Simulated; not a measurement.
# The antisite Cs_Ca in CsCaF3 (Pm-3m) at charge −1, part 2 of 2

One charge state (−1) of a antisite in CsCaF3 (Pm-3m), run in a cell of 60 host atoms with 1 Ca taken out and 1 Cs put in.

Plane-wave PAW DFT, PBEsol; relaxation and single points of a defect supercell at fixed charge in a uniform background.

So far: The starting structure; Relaxing the atoms, PBEsol.

**3. Single point on the relaxed structure**

Level of this step: plane-wave PAW DFT, PBEsol; single point of a charged defect supercell on the structure relaxed with PBEsol.

The relaxed structure is kept and the sampling changed to a 2×2×2 shifted mesh. This run also reports how far each state near the gap is spread.

The sampling is now a 2×2×2 shifted mesh.

File qm1.point/input.yaml:

```yaml
crystal:
  checkpoint: "../qm1.relax.run"
  host: checkpoint
total_charge: -1
basis:
  ecutwfc: 420
  xc_grid: 2
hamiltonian:
  xc: pbesol
kpoints:
  mp_grid: { grid: [2, 2, 2], shift: [0.5, 0.5, 0.5] }
scf:
  occupations: { method: fermi_dirac, width: 0.01 }
  max_iter: 60
output:
  forces: true
  eigenvalues: true
  charged_corrections:
    epsilon: 2.41
    static_epsilon: 9.75
    defect_position: [0.666667, 0.416667, 0.25]
  eigenstates: { localisation: true }
  populations: true
  band_densities: [{ bands: [v1, v1] }, { bands: [c1, c1] }]
  write_density: true
  write_potential: true
  volumetric_format: npy
checkpoint:
  read: "../qm1.relax.run"
  write: "../qm1.point.run"
  compress: false
  write_wavefunctions: false
  write_every: 100000
```

Command:

```bash
> dft run input.yaml --threads 4 --pin off --max-ram 7536MiB --backend cpu --events-out ev --progress --plain --runs-dir out
```

Numbers of over 12 decimals in the logs are rounded to 6 here.

The log of the run:

```text
[...]
crystal.checkpoint: the structure is that of <dir>, a `relax` run, at its step 11: its result, under pbesol at a charge of -1 e; 60 atoms read, 0 with a starting moment; crystal.structure_sha256 for this input is
[...]
Crystal: 60 atoms, lattice volume = 1088.937 Å³
Basis set: ecut = 420 eV, 21293 PW (Γ), exchange–correlation on 144×180×128 points (8 copies of the dense FFT grid, shifted against one another)
Bands: 300, of which v1, the nominal top of the filled ones, is band 240 counted from 1 (239 counted from 0)
Symmetry: 1 space group operations
[...]
k-points: 4 of 8 (time reversal used)
[...]
Stability of the state it starts from, as read at its close in the unpolarized treatment: not read negative (Ritz values of 1 − χ₀K, real part plus size of imaginary part, from 1.1 to 1.7, by its mixing steps under no symmetry)
[...]
iter 1 solved again at ethr=1.06e-7 eV; its pass at ethr=3.10e-3 eV (dr2=5.11e-4 eV) is discarded
[...]
SCF iter   4: F=-121258.687690 eV  HF=-121258.687690 eV  |F-HF|=1.85e-9  |Δ(HF+E_count)|=   2.32e-7  Δρ=1.19e-6  dr2=1.29e-8  ethr=2.08e-11  ⟨swp⟩=10.2  Hψ=7962  notcnv=0
SCF 1 converged in 4 iterations: F = -121258.687690 eV  dr2 = 1.29e-8
[...]
SCF converged after 4 iterations
Free energy (F): -121258.687690 eV
[...]
Internal energy: -121258.687690 eV  (E = F + TS)
E sigma→0 (E₀):  -121258.687690 eV
Fermi energy:    7.112984 eV
[...]
--- Forces (eV/Å), atoms counted from 1 ---
  atom   1  Cs     0.00472474     0.00491171    -0.00075930
  atom   2  Cs    -0.00579486     0.00056560    -0.00588666
  [... 3 atoms left out ...]
  atom   6  Cs    -0.00151629     0.00028564     0.00457682
  [... 2 atoms left out ...]
  atom   9  F     -0.00870950    -0.00026453     0.00519185
  [... 1 atom left out ...]
  atom  11  F      0.00509460     0.00458861     0.00348072
  [... 3 atoms left out ...]
  atom  15  F     -0.01440014     0.00383846    -0.00169541
  [... 1 atom left out ...]
  atom  17  Cs    -0.00651610     0.00009268    -0.00311254
  [... 12 atoms left out ...]
  atom  30  F      0.00698373     0.00402156     0.00457239
  [... 7 atoms left out ...]
  atom  38  F      0.00472267     0.00928074     0.00032919
  [... 3 atoms left out ...]
  atom  42  F     -0.00223185    -0.00912893     0.00609903
  [... 3 atoms left out ...]
  atom  46  Cs     0.01151331     0.01551099    -0.00945309
  [... 1 atom left out ...]
  atom  48  Cs    -0.00372956    -0.01742243    -0.00652727
  [... 12 atoms left out ...]
  max |Σ_I F_I| component: 3.22e-5 eV/Å
--- Charged-cell corrections in eV (Makov–Payne, q = -1.000 e, ε = 2.410 of the electrons, 9.750 with the ions) ---
[...]
E_corr1          = +0.806253  (monopole, q²α_M/2εL)
  F Makov-Payne    = n/a  (the rows are of the electrons' constant alone; dft place-levels tells what screens the charge)
[...]
--- Band table (eV) ---
[...]
[... further k-points left out ...]
--- Löwdin populations: 60 sites ---
  site symbol       q [e]
     0     Cs      8.1138
     1     Cs      8.1069
  [... 3 atoms left out ...]
     5     Cs      8.1026
  [... 2 atoms left out ...]
     8      F      7.7705
  [... 1 atom left out ...]
    10      F      7.7738
  [... 3 atoms left out ...]
    14      F      7.7783
  [... 1 atom left out ...]
    16     Cs      8.1101
  [... 12 atoms left out ...]
    29      F      7.7705
  [... 7 atoms left out ...]
    37      F      7.7724
  [... 3 atoms left out ...]
    41      F      7.7709
  [... 3 atoms left out ...]
    45     Cs      8.1102
  [... 1 atom left out ...]
    47     Cs      8.1122
  [... 12 atoms left out ...]
  spilling = 0.008422 (of n_electrons = 480.000000)
--- Band densities, each state counted as filled ---
  window                                       electrons  max residual (eV)  cut levels
  bands: [v1, v1]                               2.000000             2.5e-9           0
  bands: [c1, c1]                               2.000000             2.2e-4           0
```

The job ended after 1.8 min (4 threads of Arm Neoverse V1, shared host; peak memory 5.2 GiB).

Under PBEsol at a 2×2×2 shifted mesh the largest force component on this structure is 0.02 eV/Å.

States next to the filling edge at the first k-point, on the run's own zero (eigenstates.tsv). The participation number counts the atoms that a state is spread over, of 60; bands count from 0.

| spin | band | energy (eV) | occupation | participation | largest share on | share |
| --- | --- | --- | --- | --- | --- | --- |
| both | 234 | 3.112 | 2.00 | 6.7 | F30 | 0.28 |
| both | 235 | 3.139 | 2.00 | 4.1 | F30 | 0.46 |
| both | 236 | 3.165 | 2.00 | 2.7 | F30 | 0.60 |
| both | 237 | 3.455 | 2.00 | 8.3 | F9 | 0.22 |
| both | 238 | 3.564 | 2.00 | 6.1 | F11 | 0.28 |
| both | 239 | 3.850 | 2.00 | 5.1 | F15 | 0.35 |
| both | 240 | 10.522 | 0.00 | 48.6 | Cs2 | 0.04 |
| both | 241 | 10.921 | 0.00 | 31.2 | Cs2 | 0.08 |
| both | 242 | 11.105 | 0.00 | 31.0 | Cs2 | 0.09 |
| both | 243 | 11.184 | 0.00 | 34.3 | Cs2 | 0.09 |
| both | 244 | 11.375 | 0.00 | 45.8 | Cs3 | 0.05 |

Under PBEsol at the first k-point of a 2×2×2 shifted mesh, the highest filled state is spread over 5 of 60 atoms, and the lowest empty one, 6.67 eV above it, is spread over 49 of 60 atoms.

Löwdin populations of the atoms near the centre, and their excess over far atoms of the same element, which can also hold differences between inequivalent host sites (the log counts sites from 0):

| atom | distance from the centre (Å) | electrons | excess |
| --- | --- | --- | --- |
| Cs6 | 0.41 | 8.103 | -0.010 |
| F30 | 2.34 | 7.770 | 0.003 |
| F42 | 2.46 | 7.771 | 0.003 |
| F9 | 2.53 | 7.770 | 0.003 |
| F38 | 2.62 | 7.772 | 0.005 |
| F11 | 2.63 | 7.774 | 0.006 |
| F15 | 2.91 | 7.778 | 0.010 |
| Cs46 | 3.73 | 8.110 | -0.002 |

Smooth density of the highest filled band in the ab plane at fractional z = 0.250, through the centre, with atoms of Ca and Cs and F within 0.45 Å of it.

Ten steps, logarithmic in the rise over the least value, from '0' (0.00 Å⁻³) to '9' (0.49 Å⁻³), each cell a mean:
```
0000000000000000000000000000
0000010000000000000000000000
0000100000000000000000000000
0000000000000000000000000000
0000000000000110000000000000
0000000000001221000000000000
0000100000000120000000000000
0001221000000000000000000000
0000110010000111000000011000
0000000211113552000000033100
0000000011036985200000011000
0000000000024897201100000000
0000000000002542355410000000
0000000000000014675322000000
0000000000000135763122012000
0000000000000023431110365100
0000000000000000000001453210
0000000000001221000000001000
0000000000000100000000000000
0000100000001100000000000000
0000000000000000000000000000
0000000000000000000000000000
0000000000000000000000000000
0000000000000000000000000000
```
Columns run along a (10.0 Å), rows up along b (12.7 Å). Atoms in or near the plane, at fractional coordinates: Ca at (0.01, 0.25), Ca at (0.33, 0.08), Cs at (0.65, 0.41), F at (0.17, 0.16), F at (0.50, 0.00), F at (0.85, 0.32), F at (0.17, 0.42), F at (0.84, 0.08), Ca at (0.00, 0.76), Ca at (0.32, 0.59), Ca at (0.66, 0.92), F at (0.16, 0.68), F at (0.49, 0.53), F at (0.83, 0.84) and more.

Smooth density of the lowest empty band in the ab plane at fractional z = 0.250, through the centre, with atoms of Ca and Cs and F within 0.45 Å of it.

Ten steps, logarithmic in the rise over the least value, from '_' (0.00 × 1e-2 Å⁻³) to '@' (1.31 × 1e-2 Å⁻³), each cell a mean:
```
****++----==::::==++++----####==..----==--::--==++++****
**++--++@@@@==--++**++==--::::..::**####**::--====++++**
++==::++##**--++++****++++==--::--****++--..::====::==++
--::____::--++++****++++==--::....--==++==::%%@@##----==
++++::::====++++++++++==--==**==::++****==--%%%%++..::--
##++::------====++++++--++@@@@**--++****++--::::::::--**
==......++++--::==++==::==##**::==++****++++++==--..==++
::--..**@@%%==..--------::::--==++++++++++++==--::..__..
==--::==**==__..====::::::----============--::==**==..--
++++====----::++####++::__..::..::--====--..++@@%%++::==
++++****++++----++++==__==####==..::----::__==**==::==++
********++++--------::__++%%##--__..::::----::--====++++
****++==--==--::==++==--..::....--++++++++++++++++++++**
**++==++@@@@**::++++++++==::..==##**--==++++++======++++
++==::**%%%%====++****++==--::++##**::==++==--::::::==++
====--::--==++********++++--..==++++======::..****==::==
----::==++************++==::____::--==++==::--****--..::
##**--==++++++********==::----..==++++++++==::::::::::**
##**::::::--::==++++++--==**====++********++++++==--::++
--::..==%%@@++::==++==::::--==++************++====----::
++==::++%%##--::::::::..--==++************++------::--==
++++==--::::::::++##**----====++++******++--##@@%%==--++
****++++++==::==####++..::--==----++****++::##%%**--++++
******++==--..::------::--%%@@##::++**++==::::::--++++**
```
Columns run along a (10.0 Å), rows up along b (12.7 Å). Atoms in or near the plane, at fractional coordinates: Ca at (0.01, 0.25), Ca at (0.33, 0.08), Cs at (0.65, 0.41), F at (0.17, 0.16), F at (0.50, 0.00), F at (0.85, 0.32), F at (0.17, 0.42), F at (0.84, 0.08), Ca at (0.00, 0.76), Ca at (0.32, 0.59), Ca at (0.66, 0.92), F at (0.16, 0.68), F at (0.49, 0.53), F at (0.83, 0.84) and more.

Electrostatic potential energy in the ab plane at fractional z = 0.250, through the centre, with atoms of Ca and Cs and F within 0.45 Å of it. With pseudopotentials it is smooth inside the atoms' cores, unlike the true potential.

Ten even steps from '0' (-44 eV) to '9' (11 eV), each cell a mean:
```
9999768889996226864347999999
9995115999999898610016899999
9984248999999998510158866999
7788999999999999766788212798
1268999999999646999998336874
0058999999994114999999999730
1478547999995359999999999731
7884115988789999999999999877
9995358742258999999999853599
9999997300058888999999411599
9999987311477214999999756999
9999998777895126999889999999
9999867999999899865567999999
9996114999999998555557999999
9995237999999997455458999999
8889899999999997655689843599
4468999999999999888999733786
0037999999999889999999988851
0268879999997579999999999730
5786215999898999999999999865
9994127875568999999999977899
9999898510048999999999411699
9999997300168877999998324899
9999998645787213898888889999
```
Columns run along a (10.0 Å; values clipped at the 3rd and 97th percentile), rows up along b (12.7 Å). Atoms in or near the plane, at fractional coordinates: Ca at (0.01, 0.25), Ca at (0.33, 0.08), Cs at (0.65, 0.41), F at (0.17, 0.16), F at (0.50, 0.00), F at (0.85, 0.32), F at (0.17, 0.42), F at (0.84, 0.08), Ca at (0.00, 0.76), Ca at (0.32, 0.59), Ca at (0.66, 0.92), F at (0.16, 0.68), F at (0.49, 0.53), F at (0.83, 0.84) and more.

From the caveats of place-levels on the PBEsol run of this state at a 2×2×2 shifted mesh, each cut to its opening words:

- charge −1: it parts from the run at its places by a charge that spreads by about 1.9 Å along one vector (1.6 Å or more is wide), by its potential at epsilon 2.41, taken [...]
- charge −1: its alignment with the host at atomic sites is doubtful: the mean over the far sites moves by +0.1661 eV from their farther parts to their nearer, more than [...]

**4. What came out**

```yaml
charge: −1
total_moment: none, the run has no spin polarisation
energy_gained_in_the_first_finished_relaxation_of_this_state_as_set_up: 4.68 eV, from the randomly displaced start
largest_displacement_from_the_ideal_sites: 1.15 Å
neighbours_of_cs6: F 2.59, F 2.60, F 2.60, F 2.65, F 2.68, F 2.71 Å
move_of_cs6_off_its_site: 0.41 Å
highest_filled_state_at_the_first_k_point: spread over 5 of 60 atoms
lowest_empty_state_at_the_first_k_point: 6.67 eV above it, spread over 49 of 60 atoms
```

**Reading.** At charge −1 the cell relaxes by 4.68 eV from its start (a figure that depends in part on that start) in its first finished relaxation; after the last one (PBEsol) atoms stand up to 1.15 Å from the ideal sites; at the first k-point the highest filled state is spread over 5 of 60 atoms and the lowest empty one lies 6.67 eV above it. place-levels (PBEsol) holds charge −1 at 0 μB, and puts (0/−1) at 1.08 eV above the valence top, with a gap of 7.10 eV. The energy fell by 4.682 eV from the randomly displaced start; against the sites as typed, F15 ends farthest off, by 1.15 Å, once the mean shift is taken out. Against a neutral run at the same places, place-levels reads the difference in charge as wide (1.86 Å where it is widest against the cell, wide from 1.56 Å); the carrier so read can be that of either run. Limits: the images are only 9.0 Å apart; PBEsol makes the gap too small and tends to spread out bound carriers; spin–orbit coupling, which can matter with heavy atoms, is left out.

[Logs are printed without paths, hosts, clocks, repeated set-up lines and the standing remarks that a program may print on its own settings, such as how far it seeks lower states.]

[Hosts, paths, dates, database ids (printed as entryN), source tags and the programs' standing remarks are cut or masked in the printed files.]

[A defect's name tells the site on which it was built; relaxed atoms can leave that site.]

[For some hosts the program warned that the k-mesh of the response run may be too coarse for force constants and the static dielectric constant; such warnings are not shown here.]
